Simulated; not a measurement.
# GaN (F-43m): V_N, q = −1, part 2 of 2

How does the lattice of GaN (F-43m) respond to V_N at charge −1, and which states lie at the filling edge? The model is a cell of 54 host atoms with 1 N taken out.

Plane-wave PAW DFT, r2SCAN and PBEsol; relaxation and single points of a defect supercell at fixed charge in a uniform background.

So far: The structure; Geometry, r2SCAN.

### Step 2. Geometry, r2SCAN (continued)

Level of this step: plane-wave PAW DFT, r2SCAN; relaxation of all atoms of a defect supercell at fixed charge in a uniform background; PAW set soft_1.

The steps of the relaxation:

| step | energy less that of the first step (eV) | largest force component (eV/Å) |
| --- | --- | --- |
| 1 | 0.0000 | 1.5682 |
| 2 | -1.1534 | 0.8866 |
| 3 | -1.5331 | 0.0932 |
| 4 | -1.5161 | 0.2426 |
| 5 | -1.5343 | 0.0804 |
| 6 | -1.5321 | 0.0844 |
| 7 | -1.5375 | 0.0192 |
| 8 | -1.5378 | 0.0288 |
| 9 | -1.5384 | 0.0352 |
| 10 | -1.5430 | 0.0636 |
| 11 | -1.5648 | 0.1456 |
| 12 | -1.6490 | 0.3216 |
| 13 | -1.6717 | 0.4410 |
| 14 | -1.7791 | 0.1405 |
| 15 | -1.7882 | 0.0319 |
| 16 | -1.7886 | 0.0161 |

Relaxation steps 4, 6 were tried and not accepted.

The atoms that moved most (Å, from the sites as typed, ahead of the random displacement, the mean shift of all atoms taken out):

| atom | dx | dy | dz | length |
| --- | --- | --- | --- | --- |
| Ga44 | 0.183 | 0.111 | -0.182 | 0.281 |
| Ga32 | -0.181 | -0.109 | -0.184 | 0.280 |
| Ga28 | -0.180 | 0.110 | 0.184 | 0.280 |
| Ga27 | 0.180 | -0.114 | 0.181 | 0.279 |
| N43 | 0.076 | 0.066 | -0.076 | 0.126 |
| N12 | -0.076 | 0.066 | 0.075 | 0.125 |
| N22 | 0.075 | -0.066 | 0.075 | 0.125 |
| N33 | -0.075 | -0.065 | -0.075 | 0.124 |

The largest force component ends at 0.0161 eV/Å, within the tolerance of 0.02 eV/Å. The energy fell by 1.79 eV, counted from the randomly displaced start.

The atoms nearest to the centre after the run:

| atom | distance (Å) |
| --- | --- |
| Ga27 | 1.816 |
| Ga32 | 1.816 |
| Ga44 | 1.819 |
| Ga28 | 1.819 |
| N22 | 3.071 |
| N43 | 3.074 |
| N12 | 3.075 |
| N33 | 3.080 |

### Step 3. Single point on the relaxed structure

This run also reports how far each state near the gap is spread.

qm1.point/input.yaml

```yaml
crystal:
  checkpoint: "../qm1.relax.run"
  host: checkpoint
total_charge: -1
basis:
  ecutwfc: 500
  xc_grid: 2
hamiltonian:
  xc: r2scan
  pseudopotentials: { kind: paw, paw: { folder: soft_1 } }
kpoints:
  mp_grid: { grid: [2, 2, 2], shift: [0.5, 0.5, 0.5] }
scf:
  occupations: { method: fixed }
  max_iter: 60
output:
  forces: true
  eigenvalues: true
  charged_corrections:
    epsilon: 6.0
    static_epsilon: 10.56
    defect_position: [0.416667, 0.416667, 0.416667]
  eigenstates: { localisation: true }
  populations: true
  band_densities: [{ bands: [v1, v1] }, { bands: [c1, c1] }]
  write_density: true
  write_potential: true
  volumetric_format: npy
checkpoint:
  read: "../qm1.relax.run"
  write: "../qm1.point.run"
  compress: false
  write_wavefunctions: false
  write_every: 100000
```

Run with:

```
$ dft run input.yaml --threads 4 --pin off --max-ram 15073MiB --backend cpu --events-out ev --progress --plain --runs-dir out
```

Numbers of over 12 decimals in the logs are rounded to 6 here.

The log of the run:

```text
[...]
crystal.checkpoint: the structure is that of <dir>, a `relax` run, at its step 16: its result, under r2scan at a charge of -1 e; 53 atoms read, 0 with a starting moment; crystal.structure_sha256 for this input is
[...]
Crystal: 53 atoms, lattice volume = 614.353 Å³
Basis set: ecut = 500 eV, 15593 PW (Γ), exchange–correlation on 144×144×144 points (8 copies of the dense FFT grid, shifted against one another)
Bands: 294, of which v1, the nominal top of the filled ones, is band 241 counted from 1 (240 counted from 0)
Symmetry: 1 space group operations
[...]
k-points: 4 of 8 (time reversal used)
[...]
Stability of the state it starts from, as read at its close in the unpolarized treatment: not read negative (Ritz values of 1 − χ₀K, real part plus size of imaginary part, from 1.0 to 1.6, by its mixing steps under no symmetry)
[...]
SCF iter   1: F=—  HF=-112361.350192 eV  |F-HF|=—  |Δ(HF+E_count)|=         —  Δρ=1.03e-6  dr2=5.70e-9  dr2_τ=4.11e-10  ethr=3.74e-12  ⟨swp⟩=3.0  Hψ=2900  notcnv=0
[...]
SCF iter   2: F=-112361.350192 eV  HF=-112361.350192 eV  |F-HF|=1.76e-9  |Δ(HF+E_count)|=   3.11e-9  Δρ=6.93e-7  dr2=2.70e-9  dr2_τ=4.14e-11  ethr=1.18e-12  ⟨swp⟩=6.0  Hψ=5512  notcnv=0
SCF 1 converged in 2 iterations: F = -112361.350192 eV  dr2 = 2.70e-9
[...]
SCF converged after 2 iterations
Free energy (F): -112361.350192 eV
[...]
Internal energy: -112361.350192 eV  (E = F + TS)
E sigma→0 (E₀):  -112361.350192 eV
Fermi energy:    11.526568 eV
[...]
--- Forces (eV/Å), atoms counted from 1 ---
  atom   1  Ga    -0.00097649     0.00075101     0.00127894
  atom   2  N      0.00326010     0.00034332    -0.00214468
  [... 7 atoms left out ...]
  atom  10  N      0.00345812     0.00038164     0.00402805
  [... 1 atom left out ...]
  atom  12  N      0.01550805    -0.00298607    -0.00476906
  [... 9 atoms left out ...]
  atom  22  N     -0.00090605    -0.00029216     0.00577271
  [... 3 atoms left out ...]
  atom  26  N      0.01084146     0.00744663    -0.00417101
  atom  27  Ga     0.00276654     0.00611128    -0.01146278
  atom  28  Ga    -0.00883665     0.00141030    -0.01616833
  [... 3 atoms left out ...]
  atom  32  Ga    -0.00973471    -0.00198685     0.01417528
  atom  33  N      0.00331267     0.00058267    -0.00467547
  [... 9 atoms left out ...]
  atom  43  N     -0.01160246    -0.00478171     0.00610562
  atom  44  Ga    -0.00000980    -0.00167311     0.01461568
  [... 9 atoms left out ...]
  max |Σ_I F_I| component: 1.36e-3 eV/Å
--- Charged-cell corrections in eV (Makov–Payne, q = -1.000 e, ε = 6.000 of the electrons, 10.560 with the ions) ---
[...]
E_corr1          = +0.407697  (monopole, q²α_M/2εL)
  F Makov-Payne    = n/a  (the rows are of the electrons' constant alone; dft place-levels tells what screens the charge)
[...]
--- Band table (eV) ---
[...]
[... further k-points left out ...]
--- Löwdin populations: 53 sites ---
  site symbol       q [e]
     0     Ga     12.1779
     1      N      5.8149
  [... 7 atoms left out ...]
     9      N      5.8147
  [... 1 atom left out ...]
    11      N      5.7885
  [... 9 atoms left out ...]
    21      N      5.7881
  [... 3 atoms left out ...]
    25      N      5.8148
    26     Ga     12.4793
    27     Ga     12.4830
  [... 3 atoms left out ...]
    31     Ga     12.4841
    32      N      5.7884
  [... 9 atoms left out ...]
    42      N      5.7885
    43     Ga     12.4834
  [... 9 atoms left out ...]
  spilling = 0.001681 (of n_electrons = 482.000000)
--- Band densities, each state counted as filled ---
  window                                       electrons  max residual (eV)  cut levels
  bands: [v1, v1]                               2.000000             1.5e-9           0
  bands: [c1, c1]                               2.000000             2.0e-5           0
```

Elapsed: 30 s, on 4 threads of Intel Xeon 6975P-C (Granite Rapids), shared host; peak memory 4.2 GiB.

States next to the filling edge at the first k-point, on the run's own zero (eigenstates.tsv). The participation number counts the atoms that a state is spread over, of 53; bands count from 0.

| spin | band | energy (eV) | occupation | participation | largest share on | share |
| --- | --- | --- | --- | --- | --- | --- |
| both | 235 | 8.725 | 2.00 | 35.8 | N22 | 0.05 |
| both | 236 | 8.734 | 2.00 | 30.3 | N53 | 0.07 |
| both | 237 | 8.777 | 2.00 | 29.2 | N22 | 0.06 |
| both | 238 | 9.136 | 2.00 | 31.0 | N33 | 0.05 |
| both | 239 | 9.148 | 2.00 | 31.7 | N6 | 0.05 |
| both | 240 | 11.527 | 2.00 | 12.8 | Ga27 | 0.16 |
| both | 241 | 12.330 | 0.00 | 46.2 | Ga32 | 0.06 |
| both | 242 | 12.997 | 0.00 | 17.7 | Ga32 | 0.14 |
| both | 243 | 13.243 | 0.00 | 11.8 | Ga28 | 0.17 |
| both | 244 | 13.570 | 0.00 | 36.0 | Ga44 | 0.07 |
| both | 245 | 14.021 | 0.00 | 47.9 | Ga52 | 0.04 |

Under r2SCAN at the first k-point of a 2×2×2 shifted mesh, the highest filled state is spread over 13 of 53 atoms, and the lowest empty one, 0.80 eV above it, is spread over 46 of 53 atoms.

Valence electrons by atom (Löwdin), nearest atoms first, with the excess over far atoms of the same element, which can also hold differences between inequivalent host sites (the log counts sites from 0):

| atom | distance from the centre (Å) | electrons | excess |
| --- | --- | --- | --- |
| Ga27 | 1.82 | 12.479 | 0.299 |
| Ga32 | 1.82 | 12.484 | 0.304 |
| Ga44 | 1.82 | 12.483 | 0.303 |
| Ga28 | 1.82 | 12.483 | 0.303 |
| N22 | 3.07 | 5.788 | -0.027 |
| N43 | 3.07 | 5.788 | -0.026 |
| N12 | 3.08 | 5.789 | -0.026 |
| N33 | 3.08 | 5.788 | -0.027 |

Smooth density of the highest filled band in the ac plane at fractional y = 0.417, through the centre, with atoms of N and Ga within 0.45 Å of it.

Values in Å⁻³, 13 rows by 16 columns, each cell a mean:
```
0.00 0.00 0.00 0.00 0.00 0.01 0.01 0.01 0.01 0.00 0.00 0.00 0.00 0.00 0.00 0.00
0.00 0.00 0.00 0.00 0.00 0.01 0.02 0.01 0.00 0.00 0.00 0.00 0.00 0.00 0.00 0.00
0.00 0.00 0.00 0.00 0.00 0.01 0.04 0.03 0.00 0.00 0.00 0.00 0.00 0.00 0.00 0.00
0.00 0.00 0.00 0.00 0.00 0.01 0.09 0.06 0.00 0.00 0.00 0.00 0.00 0.00 0.00 0.00
0.00 0.00 0.00 0.00 0.01 0.01 0.01 0.01 0.00 0.00 0.00 0.00 0.00 0.00 0.00 0.00
0.00 0.00 0.00 0.00 0.00 0.03 0.05 0.04 0.01 0.00 0.00 0.00 0.00 0.00 0.00 0.00
0.01 0.02 0.00 0.01 0.01 0.01 0.03 0.06 0.05 0.01 0.01 0.03 0.01 0.01 0.00 0.01
0.05 0.08 0.06 0.01 0.05 0.05 0.01 0.02 0.05 0.04 0.01 0.10 0.06 0.03 0.01 0.01
0.01 0.01 0.03 0.00 0.02 0.05 0.06 0.01 0.01 0.03 0.01 0.01 0.01 0.01 0.01 0.01
0.00 0.00 0.00 0.00 0.01 0.02 0.04 0.02 0.00 0.00 0.00 0.00 0.00 0.00 0.00 0.00
0.00 0.00 0.00 0.00 0.00 0.01 0.02 0.01 0.00 0.00 0.00 0.00 0.00 0.00 0.00 0.00
0.00 0.00 0.00 0.00 0.00 0.01 0.10 0.05 0.00 0.00 0.00 0.00 0.00 0.00 0.00 0.00
0.00 0.00 0.00 0.00 0.00 0.01 0.04 0.03 0.00 0.00 0.00 0.00 0.00 0.00 0.00 0.00
```
Columns run along a (9.5 Å), rows up along c (9.5 Å). Atoms in or near the plane, at fractional coordinates: N at (0.08, 0.08), N at (0.08, 0.42), N at (0.10, 0.74), N at (0.42, 0.08), Ga at (0.33, 0.33), N at (0.42, 0.75), N at (0.74, 0.10), N at (0.75, 0.42), N at (0.75, 0.75).

Smooth density of the lowest empty band in the ac plane at fractional y = 0.417, through the centre, with atoms of N and Ga within 0.45 Å of it.

Ten even steps from '0' (0.000 Å⁻³) to '9' (0.058 Å⁻³), each cell a mean:
```
100000000000000000000001332
210000000000000000000001333
100000000000000000000001222
000000000011000000000000111
012200000124200000013100000
015930000277410000013410000
014850000049410000001210000
001210022101200000000000000
000000145420000000000000000
000001257753100000000000000
000001257875210000000000000
000001235554311000000000000
124101233321122100122200000
248810244210124320187520000
133620145521136641048310000
000110023553247864101200000
000000010255445775200000000
000000001234334443100000000
000000000001222211000000000
000000000000001000011000000
011000000155100000278300000
133100000039710000157400000
024200000025310000012100000
000100000012200000000001221
```
Columns run along a (9.5 Å), rows up along c (9.5 Å). Atoms in or near the plane, at fractional coordinates: N at (0.08, 0.08), N at (0.08, 0.42), N at (0.10, 0.74), N at (0.42, 0.08), Ga at (0.33, 0.33), N at (0.42, 0.75), N at (0.74, 0.10), N at (0.75, 0.42), N at (0.75, 0.75).

Electrostatic potential energy in the ac plane at fractional y = 0.417, through the centre, with atoms of N and Ga within 0.45 Å of it. With pseudopotentials it is smooth inside the atoms' cores, unlike the true potential.

Ten even steps from '0' (-40 eV) to '9' (14 eV), each cell a mean:
```
879999789879999879879999779
778999977778999977778999877
788999998789999998789999998
989999999878999999878999999
743699999622699999622699999
820069999710169999710169999
851038988851048777851048877
786458877787678788787678778
878999977878999879878999879
878999987877999977778999977
778999998778999998788999998
878999999989999999878999999
523799999999999999622699999
500289888999998889710169999
830168788899998777851048777
786578899989998788787678778
879999799988999877789999789
778999879987999987789999977
788999987778999999999999998
878999999888999999768999999
623799999634799999411699999
610179999610279999600179999
840058777840058777852268777
786578778786468788788788778
```
Columns run along a (9.5 Å; values clipped at the 3rd and 97th percentile), rows up along c (9.5 Å). Atoms in or near the plane, at fractional coordinates: N at (0.08, 0.08), N at (0.08, 0.42), N at (0.10, 0.74), N at (0.42, 0.08), Ga at (0.33, 0.33), N at (0.42, 0.75), N at (0.74, 0.10), N at (0.75, 0.42), N at (0.75, 0.75).

### Step 4. Single point on the relaxed structure, PBEsol

PBEsol on the same structure is run to see how far the result rests on the functional, though not on the errors that semilocal functionals share.

qm1.pbesol/input.yaml

```yaml
crystal:
  checkpoint: "../qm1.relax.run"
  host: checkpoint
total_charge: -1
basis:
  ecutwfc: 420
  xc_grid: 2
hamiltonian:
  xc: pbesol
  pseudopotentials: { kind: paw, paw: { folder: soft_1 }, xc_functional: pbe }
kpoints:
  mp_grid: { grid: [2, 2, 2], shift: [0.5, 0.5, 0.5] }
scf:
  occupations: { method: fermi_dirac, width: 0.01 }
  max_iter: 60
output:
  forces: true
  eigenvalues: true
  charged_corrections:
    epsilon: 6.0
    static_epsilon: 10.56
    defect_position: [0.416667, 0.416667, 0.416667]
checkpoint:
  write: "../qm1.pbesol.run"
  compress: false
  write_wavefunctions: false
  write_every: 100000
```

The log of the run:

```text
[...]
Crystal: 53 atoms, lattice volume = 614.353 Å³
Basis set: ecut = 420 eV, 12039 PW (Γ), exchange–correlation on 128×128×128 points (8 copies of the dense FFT grid, shifted against one another)
Bands: 294, of which v1, the nominal top of the filled ones, is band 241 counted from 1 (240 counted from 0)
Symmetry: 1 space group operations
[...]
k-points: 4 of 8 (time reversal used)
[...]
SCF iter   1: F=—  HF=-110935.736869 eV  |F-HF|=—  |Δ(HF+E_count)|=         —  Δρ=9.37e-2  dr2=5.03e1  ethr=3.10e-3  ⟨swp⟩=5.5  Hψ=3850  notcnv=0  defer=15
[...]
SCF iter   5: F=—  HF=-110922.668488 eV  |F-HF|=—  |Δ(HF+E_count)|=   1.18e-2  Δρ=1.00e-3  dr2=7.17e-3  ethr=7.13e-6  ⟨swp⟩=2.5  Hψ=1958  notcnv=0  defer=140
[...]
--- Forces (eV/Å), atoms counted from 1 ---
  atom   1  Ga    -0.00263005    -0.00762304    -0.00046917
  atom   2  N      0.00140035     0.01130835    -0.00372759
  [... 7 atoms left out ...]
  atom  10  N      0.01047009     0.02372212     0.04920354
  [... 1 atom left out ...]
  atom  12  N      0.00228991     0.03081509     0.00763339
  [... 9 atoms left out ...]
  atom  22  N      0.01732000    -0.03395768     0.02341482
  [... 3 atoms left out ...]
  atom  26  N      0.05509998     0.02976189     0.00330646
  atom  27  Ga    -0.06625600     0.12307469    -0.07896392
  atom  28  Ga     0.06116119    -0.12449441    -0.08012002
  [... 3 atoms left out ...]
  atom  32  Ga     0.05719275     0.12435160     0.07925443
  atom  33  N     -0.01237014    -0.03113577    -0.01957848
  [... 9 atoms left out ...]
  atom  43  N      0.00147762     0.02919405    -0.00646194
  atom  44  Ga    -0.06528923    -0.12744512     0.08256067
  [... 9 atoms left out ...]
  max |Σ_I F_I| component: 3.37e-6 eV/Å
[...]
E_corr1          = +0.407697  (monopole, q²α_M/2εL)
[...]
--- Band table (eV) ---
[...]
[... further k-points left out ...]
[key lines of the parts left out:]
SCF converged after 10 iterations
Free energy (F): -110922.668829 eV
Fermi energy:    11.741767 eV
```

Wall time 35 s (4 threads); peak memory 3.3 GiB; 2.1 min of CPU time.

Under PBEsol at a 2×2×2 shifted mesh the largest force component on this structure is 0.13 eV/Å, so it isn't at rest in these settings. Filled and empty levels lie 0.60 eV apart, against 0.80 eV under r2SCAN at the same k-points.

From the caveats of place-levels on the r2SCAN run of this state at a 2×2×2 shifted mesh, each cut to its opening words:

- charge −1: a band-filling correction moves a carrier to the host's band edge, which changes its energy by -0.053 eV

### Step 5. What came out

| Property | Result |
| --- | --- |
| charge | −1 |
| total moment | none, the run has no spin polarisation |
| energy gained in the first finished relaxation of this state as set up | 1.79 eV, from the randomly displaced start |
| largest displacement from the ideal sites (r2SCAN) | 0.28 Å |
| atoms nearest to the centre (r2SCAN) | Ga 1.82, Ga 1.82, Ga 1.82, Ga 1.82, N 3.07, N 3.07, N 3.08, N 3.08 Å |
| highest filled state at the first k-point | spread over 13 of 53 atoms |
| lowest empty state at the first k-point | 0.80 eV above it, spread over 46 of 53 atoms |

In words: At charge −1 the cell relaxes by 1.79 eV from its start (a figure that depends in part on that start) in its first finished relaxation; after the last one (r2SCAN) atoms stand up to 0.28 Å from the ideal sites; at the first k-point the highest filled state is spread over 13 of 53 atoms and the lowest empty one lies 0.80 eV above it. place-levels (r2SCAN) holds charge −1 at 0 μB (lowest) and 2 μB (0.35 eV over the lowest), and puts (0/−1) at 2.64 eV (with band filling) above the valence top, with a gap of 2.17 eV. The energy fell by 1.789 eV from the randomly displaced start; against the sites as typed, Ga44 ends farthest off, by 0.28 Å, once the mean shift is taken out. Against a neutral run at the same places, place-levels reads the difference in charge as narrow (1.15 Å where it is widest against the cell, wide from 1.35 Å); the carrier so read can be that of either run. Under r2SCAN at a 2×2×2 shifted mesh, the place-levels run that reads this state adds a band-filling term of -0.05 eV, which it does where it finds carriers beyond a band edge of the host. Under PBEsol at a 2×2×2 shifted mesh, the place-levels run that reads this state adds a band-filling term of -0.31 eV, which it does where it finds carriers beyond a band edge of the host. Limits: r2SCAN makes the gap too small and tends to spread out bound carriers.

[Logs are printed without paths, hosts, clocks, repeated set-up lines and the standing remarks that a program may print on its own settings, such as how far it seeks lower states.]

[Hosts, paths, dates, database ids (printed as entryN), source tags and the programs' standing remarks are cut or masked in the printed files.]

[A defect's name tells the site on which it was built; relaxed atoms can leave that site.]

[For some hosts the program warned that the k-mesh of the response run may be too coarse for force constants and the static dielectric constant; such warnings are not shown here.]
